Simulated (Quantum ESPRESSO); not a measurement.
Entries from a set of simulations; values are calculated unless marked as measured.

## ZrMnP: which magnetic order is lowest

It takes space group Pnma (No. 62, orthorhombic). The conventional cell has a = 6.448 Å, b = 3.631 Å, c = 7.588 Å, α = 90.00°, β = 90.00°, γ = 90.00°. Zr has 5 P at 2.67 to 2.75 Å and 5 Mn at 2.91 to 2.99 Å nearest. Mn has 4 P at 2.40 to 2.51 Å and 2 Mn at 2.67 Å and 5 Zr at 2.91 to 2.99 Å nearest. P has 4 Mn at 2.40 to 2.51 Å and 5 Zr at 2.67 to 2.75 Å nearest. Farther neighbours are not listed.

```
CELL_PARAMETERS angstrom
6.44844 0.00000 0.00000
0.00000 3.63143 0.00000
0.00000 0.00000 7.58773
ATOMIC_POSITIONS crystal
Zr 0.03300 0.25000 0.32389
Zr 0.53300 0.25000 0.17611
Zr 0.46700 0.75000 0.82389
Zr 0.96700 0.75000 0.67611
Mn 0.86521 0.75000 0.05990
Mn 0.63479 0.25000 0.55990
Mn 0.36521 0.75000 0.44010
Mn 0.13479 0.25000 0.94010
P 0.76515 0.25000 0.87225
P 0.26515 0.25000 0.62775
P 0.23485 0.75000 0.12775
P 0.73485 0.75000 0.37225
```

| Quantity | Value |
| --- | --- |
| method | LDA; plane waves with GBRV 1.5 LDA potentials, no spin-orbit coupling (and 1 further level or step) |
| program | Quantum ESPRESSO 7.5 |
| settings of one run | GBRV 1.5 LDA, cutoff 544.23 eV, 4×8×4 k-mesh, 88 bands, fermi-dirac occupations, smearing width 0.1 eV, collinear spin, SCF threshold 2.40e-8, mesh matched on, starting moments 0 0 0 0 3.5 3.5 3.5 3.5 0 0 0 0 μB |
| cost | 3 runs, 19 min in all on 4 MPI ranks of Arm Neoverse V2, shared host (the runs of this entry) |
| notes | The run is spin-polarised, with a total moment of 7.46 μB a cell (absolute 8.54). |
| lowest state found | ferromagnetic (from ferro ++++) |
| largest site moment | 1.84 μB |
| next state with moments | antiferromagnetic, 21.8 meV a seeded atom higher |

The smearing terms TS of the orders run from 51 to 113 meV a seeded atom, so the differences would change at a smaller width: an order with a larger TS is lowered more by the smearing. Only these 3 starts were compared; other wavevectors, canted and longer-period orders were not.

[Logs and program files are shortened in this print: banners, set-up blocks, solver, clock and traceback lines can be left out without a mark of their own.]

[Logs are printed without paths, hosts, clocks, repeated set-up lines and the standing remarks that a program may print on its own settings, such as how far it seeks lower states.]

[Hosts, paths, dates, database ids (printed as entryN), source tags and the programs' standing remarks are cut or masked in the printed files.]

[Where a cell is said to come from a database of computed structures, the database is the Materials Project.]
